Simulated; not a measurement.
# NbC (Niobocarbide, Fm-3m): modes against uniaxial strain along [001]

Wanted: the shifts of the zone-centre modes of NbC (Niobocarbide, Fm-3m) with strain.

Program: an electronic-structure code. Level of theory: DFT LDA, scalar-relativistic, plane waves, PAW; PAW set soft_1. Results are calculated unless marked as measured.

Most raw output is cut from this account.

## Step 1: The starting structure

Symmetry: Fm-3m, No. 225, cubic system. Conventional cell: a = 4.469 Å, b = 4.469 Å, c = 4.469 Å, α = 90.00°, β = 90.00°, γ = 90.00°. Nearest to C lie 6 Nb at 2.23 Å. Nearest to Nb lie 6 C at 2.23 Å. Farther neighbours are not listed.

Coordinates:

```cif
data_structure
_symmetry_space_group_name_H-M 'Fm-3m'
_symmetry_Int_Tables_number 225
_cell_length_a 4.4691
_cell_length_b 4.4691
_cell_length_c 4.4691
_cell_angle_alpha 90.000
_cell_angle_beta 90.000
_cell_angle_gamma 90.000
_cell_volume 89.26
loop_
_atom_site_label
_atom_site_type_symbol
_atom_site_symmetry_multiplicity
_atom_site_Wyckoff_symbol
_atom_site_fract_x
_atom_site_fract_y
_atom_site_fract_z
_atom_site_occupancy
C1 C 4 b 0.50000 0.00000 0.00000 1
Nb1 Nb 4 a 0.00000 0.00000 0.00000 1
```

## Step 2: A rough relaxation first

The start is far from rest, so a relaxation with loose tolerances brings it close first.

Input file input.yaml:

```yaml
crystal:
  lattice:
    - [0.0, 2.23455, 2.23455]
    - [2.23455, 0.0, 2.23455]
    - [2.23455, 2.23455, 0.0]
  atoms:
    - { symbol: C, position: [0.5, 0.5, 0.5] }
    - { symbol: Nb, position: [0.0, 0.0, 0.0] }
kpoints:
  mp_grid: { grid: [8, 8, 8] }
hamiltonian:
  xc: lda
  pseudopotentials: { kind: paw, paw: { folder: soft_1 }, xc_functional: pbe }
scf:
  occupations: { method: gaussian, width: 0.1 }
output:
  forces: true
  stress: true
  eigenvalues: true
relax:
  adjacent_minimum: "off"
  f_tol: 0.05
  max_steps: 80
  cell: { stress_tol: 0.5 }
```

Run with:

```sh
$ dft run input.yaml --threads 4 --pin off --max-ram 10240MiB --backend cpu --events-out ev --progress --plain --runs-dir out
```

Wall time 1.3 s (4 threads of Arm Neoverse V1, shared host); peak memory 0.28 GiB; 4 s of CPU time.

Relaxation path:

```tsv
step	energy less that of the first step (eV)	largest force component (eV/Å)	pressure (GPa)	volume (Å³)
1	0.0000	0.0000	-8.89	22.32
2	-0.0133	0.0000	5.28	21.37
3	-0.0183	0.0000	-0.23	21.71
4*	-0.0177	0.0000	-0.27	21.71
```

Relaxation steps marked * repeat the geometry before them on a plane-wave basis chosen anew for their cell, so energy and pressure can jump there.

Forces are held to the 48 operations that the run works with; a distortion that breaks them can't arise in this run.

```tsv
conventional cell, symmetrised	before	after	change
a (Å)	4.469	4.428	-0.9 %
b (Å)	4.469	4.428	-0.9 %
c (Å)	4.469	4.428	-0.9 %
volume (Å³/atom)	11.16	10.85	-2.7 %
```

Final coordinates:

```cif
data_structure
_symmetry_space_group_name_H-M 'P 1'
_symmetry_Int_Tables_number 1
_cell_length_a 3.1313
_cell_length_b 3.1313
_cell_length_c 3.1313
_cell_angle_alpha 60.000
_cell_angle_beta 60.000
_cell_angle_gamma 60.000
_cell_volume 21.71
loop_
_atom_site_label
_atom_site_type_symbol
_atom_site_fract_x
_atom_site_fract_y
_atom_site_fract_z
_atom_site_occupancy
C1 C 0.50000 0.50000 0.50000 1
Nb2 Nb 0.00000 0.00000 0.00000 1
```

This step gave:

```
pressure          : -0.2707 GPa
volume per atom   : 10.85 Å³
gap on the k-mesh : 0 eV
```

In this step the volume went from 11.16 to 10.85 Å³/atom.

## Step 3: Relaxation

The cell and atoms are relaxed, since residual forces and stress would shift the frequencies.

input.yaml, the sections that differ from step 2:

```yaml
crystal:
  lattice:
    - [0.0, 2.2141489242, 2.2141489242]
    - [2.2141489242, 0.0, 2.2141489242]
    - [2.2141489242, 2.2141489242, 0.0]
  atoms:
    - { symbol: C, position: [0.5, 0.5, 0.5] }
    - { symbol: Nb, position: [0.0, 0.0, 0.0] }
kpoints:
  mp_grid: { grid: [16, 16, 16] }
relax:
  adjacent_minimum: "off"
  f_tol: 0.005
  max_steps: 80
  cell: { stress_tol: 0.05 }
# hamiltonian, scf, output: as in step 2
```

Run time: 3.4 s. Hardware: 4 threads; peak memory 0.34 GiB; 12 s of CPU time.

Little changed from the start: no atom moved by 0.005 Å and no cell edge by 0.1 %.

Numbers from this step:

- pressure: -0.001528 GPa

In this step the volume went from 10.85 to 10.85 Å³/atom.

## Step 4: Tight relaxation

Phonons need small forces and stress, so the relaxation is finished with tight tolerances on 16×16×16 k points.

input.yaml, the sections that differ from step 3:

```yaml
crystal:
  lattice:
    - [0.0, 2.2134951934, 2.2134951934]
    - [2.2134951934, 0.0, 2.2134951934]
    - [2.2134951934, 2.2134951934, 0.0]
  atoms:
    - { symbol: C, position: [0.5, 0.5, 0.5] }
    - { symbol: Nb, position: [0.0, 0.0, 0.0] }
scf:
  occupations: { method: methfessel_paxton, width: 0.2 }
relax:
  adjacent_minimum: "off"
  f_tol: 0.001
  max_steps: 60
  cell: { stress_tol: 0.01 }
# kpoints, hamiltonian, output: as in step 3
```

It took 2.9 s on 4 threads; peak memory 0.34 GiB; 10 s of CPU time.

Little changed from the start: no atom moved by 0.005 Å and no cell edge by 0.1 %.

This step gave:

| Quantity | Value |
| --- | --- |
| pressure | 0.007305 GPa |
| volume per atom | 10.84 Å³ |

The forces vanish by symmetry and the pressure is 0.007 GPa, within the tolerances set. The cell now holds 10.84 Å³/atom.

## Step 5: Modes at rest

The force constants come from the linear response of the density to a displacement.

The modes at rest are the reference of the series.

input.yaml, the sections that differ from step 4:

```yaml
crystal:
  lattice:
    - [0.0, 2.2134451108, 2.2134451108]
    - [2.2134451108, 0.0, 2.2134451108]
    - [2.2134451108, 2.2134451108, 0.0]
  atoms:
    - { symbol: C, position: [0.5, 0.5, 0.5] }
    - { symbol: Nb, position: [0.0, 0.0, 0.0] }
output:
  eigenvalues: true
phonons:
  method: dfpt
# kpoints, hamiltonian, scf: as in step 4
# relax: removed
```

Elapsed: 9 s, on 4 threads; peak memory 0.58 GiB.

This step gave:

- sum-rule residual before enforcement: 9.30e-5 eV/Å²
- point group: m-3m
- highest optical mode at the zone centre (no LO-TO term): 554.6 cm⁻¹
- lowest optical zone-centre mode: 554.6 cm⁻¹

Patterns of degenerate modes are one choice out of their space. Modes at Γ, with each element's share of the kinetic energy:

```tsv
mode	frequency (cm⁻¹)	symmetry	C %	Nb %
1	0.0	acoustic	11	89
2	0.0	acoustic	11	89
3	0.0	acoustic	11	89
4	554.6	T1u	89	11
5	554.6	T1u	89	11
6	554.6	T1u	89	11
```

Displacements in mode 4 (554.6 cm⁻¹), the largest set to 1:
```
C1   0.00  0.00  1.00
Nb2  0.00  0.00 -0.13
```

Before it was imposed, the acoustic sum rule was missed by 9.3e-5 eV/Å². Small misses are needed for a sound result but don't prove that mesh and cutoff are converged. The lowest optical mode is real, 555 cm⁻¹.

## Step 6: Relaxation of a member: uniaxial strain of +4 % along [001]

The cell takes a uniaxial strain of +4 % along [001]. The strained length and the angles are held, while the rest of the cell and the atoms relax.

input.yaml, the sections that differ from step 5:

```yaml
crystal:
  lattice:
    - [0.0, 2.2045552513, 2.3019829152]
    - [2.2045552513, 0.0, 2.3019829152]
    - [2.2045552513, 2.2045552513, 0.0]
  atoms:
    - { symbol: C, position: [0.5, 0.5, 0.5] }
    - { symbol: Nb, position: [0.0, 0.0, 0.0] }
  conventional_axes: [[-1, 1, 1], [1, -1, 1], [1, 1, -1]]
output:
  forces: true
  stress: true
  eigenvalues: true
relax:
  adjacent_minimum: "off"
  f_tol: 0.001
  max_steps: 60
  cell: { stress_tol: 0.01, fix: [c, angles] }
# kpoints, hamiltonian, scf: as in step 5
# phonons: removed
```

Elapsed: 6.7 s, on 4 threads; peak memory 0.41 GiB.

Relaxation path:

```tsv
step	energy less that of the first step (eV)	largest force component (eV/Å)	pressure (GPa)	volume (Å³)
1	0.0000	0.0000	-8.54	22.38
2	-0.0003	0.0000	-7.39	22.30
3	-0.0003	0.0000	-7.66	22.32
4*	-0.0002	0.0000	-7.66	22.32
```

Relaxation steps marked * repeat the geometry before them on a plane-wave basis chosen anew for their cell, so energy and pressure can jump there.

The run keeps the 16 symmetry operations that it works with, so distortions that break them were not tested.

```tsv
conventional cell, symmetrised	before	after	change
a (Å)	3.118	3.113	-0.1 %
b (Å)	3.118	3.113	-0.1 %
c (Å)	4.604	4.604	-0.0 %
volume (Å³/atom)	11.19	11.16	-0.3 %
```

Final coordinates:

```cif
data_structure
_symmetry_space_group_name_H-M 'P 1'
_symmetry_Int_Tables_number 1
_cell_length_a 3.1853
_cell_length_b 3.1853
_cell_length_c 3.1135
_cell_angle_alpha 60.743
_cell_angle_beta 60.743
_cell_angle_gamma 58.514
_cell_volume 22.32
loop_
_atom_site_label
_atom_site_type_symbol
_atom_site_fract_x
_atom_site_fract_y
_atom_site_fract_z
_atom_site_occupancy
C1 C 0.50000 0.50000 0.50000 1
Nb2 Nb 0.00000 0.00000 0.00000 1
```

This step gave:

| Quantity | Value |
| --- | --- |
| pressure | -7.661 GPa |
| volume per atom | 11.16 Å³ |

The forces vanish by symmetry.

The cell shrank by 0.3 % in volume.

## Step 7: Zone-centre modes of the member: uniaxial strain of +4 % along [001]

The zone-centre modes follow for uniaxial strain of +4 % along [001].

input.yaml, the sections that differ from step 6:

```yaml
crystal:
  lattice:
    - [0.0, 2.2015730251, 2.3019829152]
    - [2.2015730251, 0.0, 2.3019829152]
    - [2.2015730251, 2.2015730251, 0.0]
  atoms:
    - { symbol: C, position: [0.5, 0.5, 0.5] }
    - { symbol: Nb, position: [0.0, 0.0, 0.0] }
output:
  eigenvalues: true
phonons:
  method: dfpt
# kpoints, hamiltonian, scf: as in step 6
# relax: removed
```

Elapsed: 22 s, on 4 threads; peak memory 0.81 GiB.

This step gave:

| Quantity | Value |
| --- | --- |
| sum-rule residual before enforcement | 2.84e-5 eV/Å² |
| point group | 4/mmm |
| highest optical mode at the zone centre (no LO-TO term) | 566.2 cm⁻¹ |
| lowest optical zone-centre mode | 419.1 cm⁻¹ |

Patterns of degenerate modes are one choice out of their space. Modes at Γ, with each element's share of the kinetic energy:

```tsv
mode	frequency (cm⁻¹)	symmetry	C %	Nb %
1	0.0	acoustic	11	89
2	0.0	acoustic	11	89
3	0.0	acoustic	11	89
4	419.1	A2u	89	11
5	566.2	Eu	89	11
6	566.2	Eu	89	11
```

Displacements in mode 4 (419.1 cm⁻¹), the largest set to 1:
```
C1   0.00  0.00  1.00
Nb2  0.00  0.00 -0.13
```

Displacements in mode 5 (566.2 cm⁻¹), the largest set to 1:
```
C1   0.00  1.00  0.00
Nb2  0.00 -0.13  0.00
```

The lowest optical mode is real, 419 cm⁻¹, and the highest lies at 566.2 cm⁻¹.

For the highest optical mode at the zone centre (no LO-TO term), step 5 gave 555 cm⁻¹; this run, with strain 4 %, gives 566 cm⁻¹ (+2 %).

## Step 8: A member of the series: uniaxial strain of -4 % along [001]

The cell takes a uniaxial strain of -4 % along [001]. The strained length and the angles are held, while the rest of the cell and the atoms relax.

input.yaml, the sections that differ from step 7:

```yaml
crystal:
  lattice:
    - [0.0, 2.2235952739, 2.1249073064]
    - [2.2235952739, 0.0, 2.1249073064]
    - [2.2235952739, 2.2235952739, 0.0]
  atoms:
    - { symbol: C, position: [0.5, 0.5, 0.5] }
    - { symbol: Nb, position: [0.0, 0.0, 0.0] }
  conventional_axes: [[-1, 1, 1], [1, -1, 1], [1, 1, -1]]
output:
  forces: true
  stress: true
  eigenvalues: true
relax:
  adjacent_minimum: "off"
  f_tol: 0.001
  max_steps: 60
  cell: { stress_tol: 0.01, fix: [c, angles] }
# kpoints, hamiltonian, scf: as in step 7
# phonons: removed
```

Elapsed: 6.3 s, on 4 threads; peak memory 0.4 GiB.

Relaxation path:

```tsv
step	energy less that of the first step (eV)	largest force component (eV/Å)	pressure (GPa)	volume (Å³)
1	0.0000	0.0000	12.83	21.01
2	-0.0002	0.0000	11.30	21.11
3	-0.0003	0.0000	11.62	21.09
4*	-0.0003	0.0000	11.62	21.09
```

Relaxation steps marked * repeat the geometry before them on a plane-wave basis chosen anew for their cell, so energy and pressure can jump there.

The run keeps the 16 symmetry operations that it works with, so distortions that break them were not tested.

```tsv
conventional cell, symmetrised	before	after	change
a (Å)	3.145	3.150	+0.2 %
b (Å)	3.145	3.150	+0.2 %
c (Å)	4.250	4.250	+0.0 %
volume (Å³/atom)	10.51	10.54	+0.4 %
```

Final coordinates:

```xyz
2
Lattice="0.0000 2.2275 2.1249 2.2275 0.0000 2.1249 2.2275 2.2275 0.0000" Properties=species:S:1:pos:R:3 pbc="T T T"
C     2.2275    2.2275    2.1249
Nb    0.0000    0.0000    0.0000
```

Numbers from this step:

| Quantity | Value |
| --- | --- |
| pressure | 11.62 GPa |
| volume per atom | 10.54 Å³ |

The forces vanish by symmetry.

The cell grew by 0.4 % in volume.

## Step 9: Zone-centre modes of the member: uniaxial strain of -4 % along [001]

The zone-centre modes follow for uniaxial strain of -4 % along [001].

input.yaml, the sections that differ from step 8:

```yaml
crystal:
  lattice:
    - [0.0, 2.2274836987, 2.1249073064]
    - [2.2274836987, 0.0, 2.1249073064]
    - [2.2274836987, 2.2274836987, 0.0]
  atoms:
    - { symbol: C, position: [0.5, 0.5, 0.5] }
    - { symbol: Nb, position: [0.0, 0.0, 0.0] }
output:
  eigenvalues: true
phonons:
  method: dfpt
# kpoints, hamiltonian, scf: as in step 8
# relax: removed
```

The job ended after 21 s (4 threads; peak memory 0.78 GiB; 78 s of CPU time).

This step gave:

| Item | Value |
| --- | --- |
| sum-rule residual before enforcement | 1.25e-4 eV/Å² |
| highest optical mode at the zone centre (no LO-TO term) | 688.4 cm⁻¹ |
| lowest optical zone-centre mode | 520.5 cm⁻¹ |

Patterns of degenerate modes are one choice out of their space. The modes at Γ (shares of kinetic energy by element, %):

```tsv
mode	frequency (cm⁻¹)	symmetry	C %	Nb %
1	0.0	acoustic	11	89
2	0.0	acoustic	11	89
3	0.0	acoustic	11	89
4	520.5	Eu	89	11
5	520.5	Eu	89	11
6	688.4	A2u	89	11
```

Displacements in mode 5 (520.5 cm⁻¹), the largest set to 1:
```
C1   0.00  1.00  0.00
Nb2  0.00 -0.13  0.00
```

Displacements in mode 6 (688.4 cm⁻¹), the largest set to 1:
```
C1   0.00  0.00  1.00
Nb2  0.00  0.00 -0.13
```

The lowest optical mode is real, 520 cm⁻¹, and the highest lies at 688.4 cm⁻¹.

For the highest optical mode at the zone centre (no LO-TO term), step 5 gave 555 cm⁻¹; this run, with strain -4 %, gives 688 cm⁻¹ (+24 %).

## Step 10: The series together

The members are set side by side, also those not shown above.

Stress is positive in compression; energies are extrapolated to zero smearing, and E0 is that at rest; the edges not held and the atoms are relaxed in each cell; all runs use 16×16×16 k points and Methfessel-Paxton smearing of 0.2 eV. State of the crystal along the series:

```tsv
strain (%)	stress along the axis (GPa)	free strain along [100] (%)	free strain along [010] (%)	E - E0 (meV/atom)
-4	34.87	0.6342	0.6342	44.79
-3	25	0.4586	0.4586	24.3
-2	15.85	0.2987	0.2987	10.38
-1	7.513	0.1472	0.1472	2.494
0	0.007305	0	0	0
1	-6.799	-0.1373	-0.1373	2.323
2	-12.94	-0.2695	-0.2695	9.028
3	-18.33	-0.4016	-0.4016	19.64
4	-22.97	-0.5364	-0.5364	33.58
```

Optical modes are counted from below at rest and tracked from member to member by their patterns, and modes that stay within 0.3 cm⁻¹ of each other stand once; labels, where given, are those at rest; the edges not held and the atoms are relaxed in each cell; all runs use 16×16×16 k points and Methfessel-Paxton smearing of 0.2 eV. Optical modes along the series:

```tsv
strain (%)	optical mode 1 T1u, singlet (cm⁻¹)	optical mode 2 T1u, doublet (cm⁻¹)
-4	688.4	520.5
-3	653.6	532.5
-2	620.1	541.9
-1	587.3	549
0	554.6	554.6
1	521.3	559
2	487.1	562.4
3	452.8	564.7
4	419.1	566.2
```

Value and slope at zero strain of a cubic (a lower polynomial where under five rows exist) through the rows within 2 % of rest. Slopes at rest:

```tsv
mode	frequency (cm⁻¹)	shift per percent of strain (cm⁻¹)	shift per GPa of compressive stress (cm⁻¹)
optical mode 1 T1u, singlet	554.5	-32.92	4.61
optical mode 2 T1u, doublet	554.6	4.95	-0.69
```

## Step 11: Outcome

- members: 9
- highest optical mode at the zone centre (no LO-TO term), at rest: 554.6 cm⁻¹
- Young’s modulus along [001]: 714 GPa
- optical mode 1 T1u, singlet, shift per percent: -32.92 cm⁻¹
- optical mode 2 T1u, doublet, shift per percent: 4.95 cm⁻¹

The stress changes by 7.14 GPa for each percent, a Young’s modulus of 714 GPa along [001]. For each percent the free edge responds with -0.14 %. The strain lowers the symmetry: the level at 554.6 cm⁻¹ splits, into 688.4 and 520.5 cm⁻¹ at -4 %. Within 2 % of rest optical mode 2 T1u, doublet bends away from a straight line, so a single slope holds only near rest. The fastest shift in the table of slopes is -32.9 cm⁻¹ for each percent (optical mode 1 T1u, singlet), or 4.6 cm⁻¹ for each GPa of compressive stress. For small strain, the measured shift of a line that Raman or infrared light can see, divided by its slope, estimates the stress, if the state of stress is of this kind. These are harmonic frequencies at zero temperature: anharmonic shifts, linewidths and thermal expansion are left out. With no gap, or one that is small against the smearing, the frequencies hang on the k mesh and the smearing, most of all near Kohn anomalies. The runs are without spin polarisation, although the cell has an odd electron count. The PAW files were made for PBE; the program adapts parts of them to the functional of the run, but their partial waves stay those of PBE, an approximation that was not tested in this session. Only the zone centre was solved, so an instability at another wavevector cannot show here.

[Logs are printed without paths, hosts, clocks, repeated set-up lines and the standing remarks that a program may print on its own settings, such as how far it seeks lower states.]

[Hosts, paths, dates, database ids (printed as entryN), source tags and the programs' standing remarks are cut or masked in the printed files.]
